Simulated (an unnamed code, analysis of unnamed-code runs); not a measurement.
# Migration in CsBr (Pm-3m): Br_i by the interstitialcy path, charge −1

How high is the barrier when Br changes place in CsBr (Pm-3m)? The case: Br_i by the interstitialcy path, charge −1, in a cell of 54 host atoms with 1 Br put in.

Method: plane-wave PAW DFT, PBEsol; nudged elastic band between two relaxed defect structures at fixed charge in a uniform background; PAW set soft_1, in the unnamed code.

**1. Set-up**

The cell holds 55 atoms: 27 Cs and 28 Br. Its edges and angles: a = 12.728 Å, b = 12.728 Å, c = 12.728 Å, α = 90.0°, β = 90.0°, γ = 90.0°. It derives from CsBr (space group Pm-3m). Nearest the centre at fractional (0.750, 0.167, 0.792): Br55 at 1.19 Å, Br42 at 1.19 Å, Cs47 at 2.86 Å, Cs41 at 2.86 Å, Br24 at 3.23 Å, Cs43 at 3.56 Å, Cs37 at 3.56 Å, Br40 at 3.86 Å. The cell carries charge −1.

The cell's shortest repeat is 12.7 Å.

**2. Relaxation of the start point, charge −1**

A barrier is counted from a minimum, so both ends are relaxed first. Small random displacements break the symmetry of the ideal sites, so that the defect can distort if it gains by it. The charge of −1 is set by the electron count, and a uniform background keeps the cell neutral.

qm1.start/input.yaml reads:

```yaml
crystal:
  lattice:
    - [12.72793179, 0.0, 0.0]
    - [0.0, 12.72793179, 0.0]
    - [0.0, 0.0, 12.72793179]
  atoms:
    - { symbol: Cs, position: [0.0, 0.0, 0.0] }
    - { symbol: Br, position: [0.16666667, 0.16666667, 0.16666667] }
    - { symbol: Cs, position: [0.0, 0.0, 0.33333333] }
    - { symbol: Br, position: [0.16666667, 0.16666667, 0.5] }
    - { symbol: Cs, position: [0.0, 0.0, 0.66666667] }
    - { symbol: Br, position: [0.16666667, 0.16666667, 0.83333333] }
    - { symbol: Cs, position: [0.0, 0.33333333, 0.0] }
    - { symbol: Br, position: [0.16666667, 0.5, 0.16666667] }
    - { symbol: Cs, position: [0.0, 0.33333333, 0.33333333] }
    - { symbol: Br, position: [0.16666667, 0.5, 0.5] }
    - { symbol: Cs, position: [0.0, 0.33333333, 0.66666667] }
    - { symbol: Br, position: [0.16666667, 0.5, 0.83333333] }
    - { symbol: Cs, position: [0.0, 0.66666667, 0.0] }
    - { symbol: Br, position: [0.16666667, 0.83333333, 0.16666667] }
    - { symbol: Cs, position: [0.0, 0.66666667, 0.33333333] }
    - { symbol: Br, position: [0.16666667, 0.83333333, 0.5] }
    - { symbol: Cs, position: [0.0, 0.66666667, 0.66666667] }
    - { symbol: Br, position: [0.16666667, 0.83333333, 0.83333333] }
    - { symbol: Cs, position: [0.33333333, 0.0, 0.0] }
    - { symbol: Br, position: [0.5, 0.16666667, 0.16666667] }
    - { symbol: Cs, position: [0.33333333, 0.0, 0.33333333] }
    - { symbol: Br, position: [0.5, 0.16666667, 0.5] }
    - { symbol: Cs, position: [0.33333333, 0.0, 0.66666667] }
    - { symbol: Br, position: [0.5, 0.16666667, 0.83333333] }
    - { symbol: Cs, position: [0.33333333, 0.33333333, 0.0] }
    - { symbol: Br, position: [0.5, 0.5, 0.16666667] }
    - { symbol: Cs, position: [0.33333333, 0.33333333, 0.33333333] }
    - { symbol: Br, position: [0.5, 0.5, 0.5] }
    - { symbol: Cs, position: [0.33333333, 0.33333333, 0.66666667] }
    - { symbol: Br, position: [0.5, 0.5, 0.83333333] }
    - { symbol: Cs, position: [0.33333333, 0.66666667, 0.0] }
    - { symbol: Br, position: [0.5, 0.83333333, 0.16666667] }
    - { symbol: Cs, position: [0.33333333, 0.66666667, 0.33333333] }
    - { symbol: Br, position: [0.5, 0.83333333, 0.5] }
    - { symbol: Cs, position: [0.33333333, 0.66666667, 0.66666667] }
    - { symbol: Br, position: [0.5, 0.83333333, 0.83333333] }
    - { symbol: Cs, position: [0.66666667, 0.0, 0.0] }
    - { symbol: Br, position: [0.83333333, 0.16666667, 0.16666667] }
    - { symbol: Cs, position: [0.66666667, 0.0, 0.33333333] }
    - { symbol: Br, position: [0.83333333, 0.16666667, 0.5] }
    - { symbol: Cs, position: [0.66666667, 0.0, 0.66666667] }
    - { symbol: Br, position: [0.83333333, 0.16666667, 0.83333333] }
    - { symbol: Cs, position: [0.66666667, 0.33333333, 0.0] }
    - { symbol: Br, position: [0.83333333, 0.5, 0.16666667] }
    - { symbol: Cs, position: [0.66666667, 0.33333333, 0.33333333] }
    - { symbol: Br, position: [0.83333333, 0.5, 0.5] }
    - { symbol: Cs, position: [0.66666667, 0.33333333, 0.66666667] }
    - { symbol: Br, position: [0.83333333, 0.5, 0.83333333] }
    - { symbol: Cs, position: [0.66666667, 0.66666667, 0.0] }
    - { symbol: Br, position: [0.83333333, 0.83333333, 0.16666667] }
    - { symbol: Cs, position: [0.66666667, 0.66666667, 0.33333333] }
    - { symbol: Br, position: [0.83333333, 0.83333333, 0.5] }
    - { symbol: Cs, position: [0.66666667, 0.66666667, 0.66666667] }
    - { symbol: Br, position: [0.83333333, 0.83333333, 0.83333333] }
    - { symbol: Br, position: [0.666667, 0.166667, 0.75] }
total_charge: -1
basis:
  ecutwfc: 420
  xc_grid: 2
hamiltonian:
  xc: pbesol
  pseudopotentials: { kind: paw, paw: { folder: soft_1 }, xc_functional: pbe }
kpoints:
  mp_grid: { grid: [1, 1, 1], shift: [0.25, 0.25, 0.25] }
scf:
  occupations: { method: fixed }
  max_iter: 120
output:
  forces: true
relax:
  f_tol: 0.02
  max_steps: 70
  random_displacement: { amplitude: 0.03, seed: 5515 }
```

Launch:

```bash
$ dft run input.yaml --threads 4 --pin off --max-ram 8478MiB --backend cpu --events-out ev --progress --plain --runs-dir out
```

Numbers of over 12 decimals in the logs are rounded to 6 here.

What it wrote:

```text
[... repeated set-up lines and file paths are left out, and long positions are rounded to six places ...]
The last accepted step is kept in <dir> (removed where the run ends without a failure and the disk answers)
Engine: dft, aarch64-unknown-linux-gnu
Pseudopotentials: kind: paw
Pseudopotential: Cs, paw, valence charge 9, recommended cutoff 420 eV (normal), soft_1/Cs.paw
Pseudopotential: Br, paw, valence charge 7, recommended cutoff 420 eV (normal), soft_1/Br.paw
Functional definition: PBEsol
  exchange = pbesol_x
  correlation = pbesol_c
Crystal: 55 atoms, lattice volume = 2061.928 Å³
Basis set: ecut = 420 eV, 40339 PW (Γ), exchange–correlation on 180×180×180 points (8 copies of the dense FFT grid, shifted against one another)
Bands: 275, of which v1, the nominal top of the filled ones, is band 220 counted from 1 (219 counted from 0)
Symmetry: 1 space group operations
k-points: 1
Non-local potential: Cs, projectors of the file, l = 0: 3, l = 1: 2, l = 2: 2, l = 3: 2
Non-local potential: Br, projectors of the file, l = 0: 2, l = 1: 2, l = 2: 2
PAW form: soft (Blöchl's): semilocal exchange-correlation on the pseudo side does not see the compensation charge
PAW frozen core: Cs, regenerated for the run's functional, and the local potential with it (the file was generated under x = pbe(κ = 0.804, μ = 0.219515), c = pbe(β = 0.066725))
PAW frozen core: Br, regenerated for the run's functional, and the local potential with it (the file was generated under x = pbe(κ = 0.804, μ = 0.219515), c = pbe(β = 0.066725))
PAW one-centre angular grid: Cs, 194 points (default); XC on 64 Gauss nodes
PAW one-centre angular grid: Br, 110 points (default); XC on 64 Gauss nodes
Initial density: superposition of atomic densities (chi_scale 0.1, normalization cell, long waves kept (reshape's long-wave potential 0.21 eV rms))
Initial wavefunctions: pseudopotential atomic-orbital guess
Functional: x = pbesol(κ = 0.804, μ = 0.123457), c = pbesol(β = 0.046)
SCF iter   1: F=—  HF=-227537.386687 eV  |F-HF|=—  |Δ(HF+E_count)|=         —  Δρ=3.06e-2  dr2=4.47e1  ethr=3.10e-3  ⟨swp⟩=22.0  Hψ=1842  notcnv=0  defer=51
preconditioner: auto → Resta (q_TF=auto, 2.109 Å⁻¹)  ε∞=3.2  [insulator: Δε(μ)=0.187 eV  Ē_g=10.812 eV  n_scr=340 (ndim 8)  ℏωp=16.0 eV  f_vac=0.001  ε∞_Penn≈3.2]
SCF iter   2: F=—  HF=-227523.760359 eV  |F-HF|=—  |Δ(HF+E_count)|=    1.36e1  Δρ=1.01e-2  dr2=4.36e0  ethr=3.10e-3  ⟨swp⟩=5.0  Hψ=503  notcnv=0  defer=52
SCF iter   3: F=—  HF=-227522.150606 eV  |F-HF|=—  |Δ(HF+E_count)|=    1.61e0  Δρ=3.38e-3  dr2=3.98e-1  ethr=9.92e-4  ⟨swp⟩=5.0  Hψ=392  notcnv=0  defer=52
SCF iter   4: F=—  HF=-227522.066370 eV  |F-HF|=—  |Δ(HF+E_count)|=   8.42e-2  Δρ=1.15e-3  dr2=4.09e-2  ethr=9.05e-5  ⟨swp⟩=5.0  Hψ=398  notcnv=0  defer=53
SCF iter   5: F=—  HF=-227522.075757 eV  |F-HF|=—  |Δ(HF+E_count)|=   9.39e-3  Δρ=2.82e-4  dr2=1.91e-3  ethr=9.29e-6  ⟨swp⟩=5.0  Hψ=425  notcnv=0  defer=53
SCF iter   6: F=—  HF=-227522.076549 eV  |F-HF|=—  |Δ(HF+E_count)|=   7.92e-4  Δρ=5.27e-5  dr2=8.74e-5  ethr=4.35e-7  ⟨swp⟩=3.0  Hψ=478  notcnv=0  defer=53
SCF iter   7: F=-227522.076601 eV  HF=-227522.076601 eV  |F-HF|=2.07e-7  |Δ(HF+E_count)|=   5.15e-5  Δρ=1.23e-5  dr2=5.02e-6  ethr=2.27e-9  ⟨swp⟩=7.0  Hψ=1003  notcnv=0
SCF 1 converged in 7 iterations: F = -227522.076601 eV  dr2 = 5.02e-6
  greatest PAW one-centre occupation: 0.955 electrons in one spin orbital (limit 2), on the Br atom at site 54 (counted from 0), in its partial waves of l = 0
relax step   1: F+E_penalty+E_count = -227522.07660087 eV  Δ(F+E_penalty+E_count) = +0.000e0 eV  max|allowed force component| = 8.691e0 eV/Å  Δτ_max = 0.0000 Å  (7 SCF iters, dr2 threshold 1.00e-5 eV, accepted)
[... the SCF cycles and remarks between the steps are left out from here to the last step ...]
relax step   2: F+E_penalty+E_count = -227526.48202118 eV  Δ(F+E_penalty+E_count) = -4.405e0 eV  max|allowed force component| = 4.498e0 eV/Å  Δτ_max = 0.1950 Å  (5 SCF iters, dr2 threshold 1.00e-4 eV, accepted)
relax step   3: F+E_penalty+E_count = -227528.94700408 eV  Δ(F+E_penalty+E_count) = -2.465e0 eV  max|allowed force component| = 2.554e0 eV/Å  Δτ_max = 0.1950 Å  (4 SCF iters, dr2 threshold 1.00e-4 eV, accepted)
relax step   4: F+E_penalty+E_count = -227530.26476812 eV  Δ(F+E_penalty+E_count) = -1.318e0 eV  max|allowed force component| = 1.593e0 eV/Å  Δτ_max = 0.2000 Å  (4 SCF iters, dr2 threshold 1.00e-4 eV, accepted)
relax step   5: F+E_penalty+E_count = -227530.96030695 eV  Δ(F+E_penalty+E_count) = -6.955e-1 eV  max|allowed force component| = 6.150e-1 eV/Å  Δτ_max = 0.1946 Å  (4 SCF iters, dr2 threshold 1.00e-4 eV, accepted)
relax step   6: F+E_penalty+E_count = -227531.23489776 eV  Δ(F+E_penalty+E_count) = -2.746e-1 eV  max|allowed force component| = 6.914e-2 eV/Å  Δτ_max = 0.2000 Å  (5 SCF iters, dr2 threshold 5.64e-5 eV, accepted)
SCF iter   1: F=—  HF=-227531.253330 eV  |F-HF|=—  |Δ(HF+E_count)|=         —  Δρ=8.06e-4  dr2=3.13e-2  ethr=5.98e-5  ⟨swp⟩=6.0  Hψ=490  notcnv=0  defer=53
SCF iter   2: F=—  HF=-227531.245274 eV  |F-HF|=—  |Δ(HF+E_count)|=   8.06e-3  Δρ=3.31e-4  dr2=4.62e-3  ethr=7.10e-6  ⟨swp⟩=2.0  Hψ=438  notcnv=0  defer=53
SCF iter   3: F=—  HF=-227531.244060 eV  |F-HF|=—  |Δ(HF+E_count)|=   1.21e-3  Δρ=7.16e-5  dr2=1.50e-4  ethr=1.05e-6  ⟨swp⟩=2.0  Hψ=394  notcnv=0  defer=53
SCF iter   4: F=—  HF=-227531.244076 eV  |F-HF|=—  |Δ(HF+E_count)|=   1.61e-5  Δρ=1.27e-5  dr2=5.86e-6  ethr=3.40e-8  ⟨swp⟩=2.0  Hψ=394  notcnv=0  defer=51
SCF iter   5: F=—  HF=-227531.243518 eV  |F-HF|=—  |Δ(HF+E_count)|=   5.58e-4  Δρ=3.39e-6  dr2=3.49e-7  ethr=1.33e-9  ⟨swp⟩=2.0  Hψ=430  notcnv=0  defer=48
SCF iter   6: F=-227531.243518 eV  HF=-227531.243518 eV  |F-HF|=1.55e-8  |Δ(HF+E_count)|=   2.59e-7  Δρ=7.74e-7  dr2=1.61e-8  ethr=2.27e-11  ⟨swp⟩=5.0  Hψ=889  notcnv=0
SCF 7 converged in 6 iterations: F = -227531.243518 eV  dr2 = 1.61e-8
relax step   7: F+E_penalty+E_count = -227531.24351849 eV  Δ(F+E_penalty+E_count) = -8.621e-3 eV  max|allowed force component| = 1.201e-2 eV/Å  Δτ_max = 0.0604 Å  (6 SCF iters, accepted)
SCF converged after 6 iterations
Free energy (F): -227531.243518 eV
Harris-Foulkes:  -227531.243518 eV  (|F-HF|=1.55e-8)
Internal energy: -227531.243518 eV  (E = F + TS)
E sigma→0 (E₀):  -227531.243518 eV
Fermi energy:    4.997833 eV
--- Per-component energies (eV) ---
  E_band       = -1408.983335
  E_kinetic    = 7633.974002
  E_local      = -10349.373894  (includes V_loc(G=0)·N_el)
  E_nonlocal   = 2097.900881
  E_hartree    = 3204.037681
  E_xc         = -10312.014662
  E_vxc        = -6826.468470  (∫ρ·V_xc dr)
  E_paw        = -197915.387329  (= ΣΔE_a)
  E_vpaw       = -373.091444  (= ΣTr[D̂ρ^β])
  E_aug_tail   = -0.000129  (compensation charges beyond the density's cutoff)
  E_ewald      = -21896.856083
  E_core_change = 6.476013  (= ΣΔE_core)
  E_smearing   = -0.000000  (= −TS)
  E_closure    = -0.000000  (closes the sum)
  E_deformation_potential = -11.921044  (in the stress; not in F)
  Σ components = -227531.243518   (vs F -227531.243518, Δ=0.00e0)
--- Forces (eV/Å), atoms counted from 1 ---
  atom   1  Cs     0.00195386    -0.00610232     0.00660227
  atom   2  Br     0.00022573     0.00074214    -0.00170041
  [... 2 atoms left out ...]
  atom   5  Cs     0.00422312    -0.00622581    -0.00093059
  [... 5 atoms left out ...]
  atom  11  Cs     0.00505239     0.00576292    -0.00128643
  [... 12 atoms left out ...]
  atom  24  Br    -0.00011690     0.00011322    -0.00398496
  [... 12 atoms left out ...]
  atom  37  Cs     0.00097377    -0.00736185     0.01201438
  [... 2 atoms left out ...]
  atom  40  Br    -0.00194728     0.00075081     0.00905662
  atom  41  Cs     0.00011969    -0.00648233    -0.00702047
  atom  42  Br     0.00079870     0.00033085    -0.00209503
  atom  43  Cs     0.00016652     0.00707578     0.01157160
  [... 3 atoms left out ...]
  atom  47  Cs     0.00014239     0.00588536    -0.00696422
  [... 7 atoms left out ...]
  atom  55  Br     0.00036828     0.00093572    -0.00877113
  max |Σ_I F_I| component: 1.22e-6 eV/Å
--- Relaxed structure (7 steps of the walk, 7 accepted, 0 SCFs on fresh bases) ---
  F+E_penalty+E_count = -227531.24351849 eV   max|allowed force component| = 1.201e-2 eV/Å
  atoms:
    - { symbol: Cs, position: [0.010482, -0.010785, 0.015209] }
    - { symbol: Br, position: [0.166456, 0.166687, 0.176464] }
    [... 2 atoms left out ...]
    - { symbol: Cs, position: [-0.005417, 0.006613, 0.676811] }
    [... 5 atoms left out ...]
    - { symbol: Cs, position: [-0.005434, 0.326825, 0.676729] }
    [... 12 atoms left out ...]
    - { symbol: Br, position: [0.443589, 0.166869, 0.878340] }
    [... 12 atoms left out ...]
    - { symbol: Cs, position: [0.666564, 0.010763, -0.020058] }
    [... 2 atoms left out ...]
    - { symbol: Br, position: [0.834699, 0.166639, 0.492979] }
    - { symbol: Cs, position: [0.666136, -0.035936, 0.628101] }
    - { symbol: Br, position: [0.890038, 0.166773, 0.879383] }
    - { symbol: Cs, position: [0.666564, 0.322597, -0.020177] }
    [... 3 atoms left out ...]
    - { symbol: Cs, position: [0.666034, 0.369131, 0.628276] }
    [... 7 atoms left out ...]
    - { symbol: Br, position: [0.667423, 0.166483, 0.760533] }
```

Run time: 3.9 min. Hardware: 4 threads of Arm Neoverse N1, shared host; peak memory 2.8 GiB; 15 min of CPU time.

Relaxation path:

```
step  energy less that of the first step (eV)  largest force component (eV/Å)
   1                                   0.0000                          8.6912
   2                                  -4.4054                          4.4983
   3                                  -6.8704                          2.5537
   4                                  -8.1882                          1.5932
   5                                  -8.8837                          0.6150
   6                                  -9.1583                          0.0691
   7                                  -9.1669                          0.0120
```

The atoms that moved most (Å, from the sites as typed, ahead of the random displacement, the mean shift of all atoms taken out):

```
atom      dx      dy      dz  length
Br42   0.725   0.001   0.585   0.931
Br24  -0.715   0.002   0.572   0.915
Cs41  -0.004  -0.458  -0.492   0.672
Cs47  -0.005   0.455  -0.490   0.669
Cs43   0.002  -0.137  -0.258   0.292
Cs37   0.002   0.137  -0.257   0.291
 Cs7   0.137   0.139   0.192   0.274
 Cs1   0.137  -0.138   0.192   0.273
```

Neighbours of Br55 at the end:

```
atom  distance (Å)
Cs41         3.079
Cs47         3.080
Br42         3.212
Br24         3.219
Cs37         3.424
Cs43         3.426
Br40         4.016
Br22         4.029
```

Read from the output:

* free energy: -227531.2435 eV
* r.m.s. move of the farther half of the atoms: 0.09055 Å
* largest move from the ideal geometry of this structure, a common shift of the far atoms taken out: 0.9270 Å

The relaxation gained 9.167 eV and ended with a largest force component of 0.012 eV/Å.

(Part 1 of 3 ends here.)

[Logs are printed without paths, hosts, clocks, repeated set-up lines and the standing remarks that a program may print on its own settings, such as how far it seeks lower states.]

[Hosts, paths, dates, database ids (printed as entryN), source tags and the programs' standing remarks are cut or masked in the printed files.]
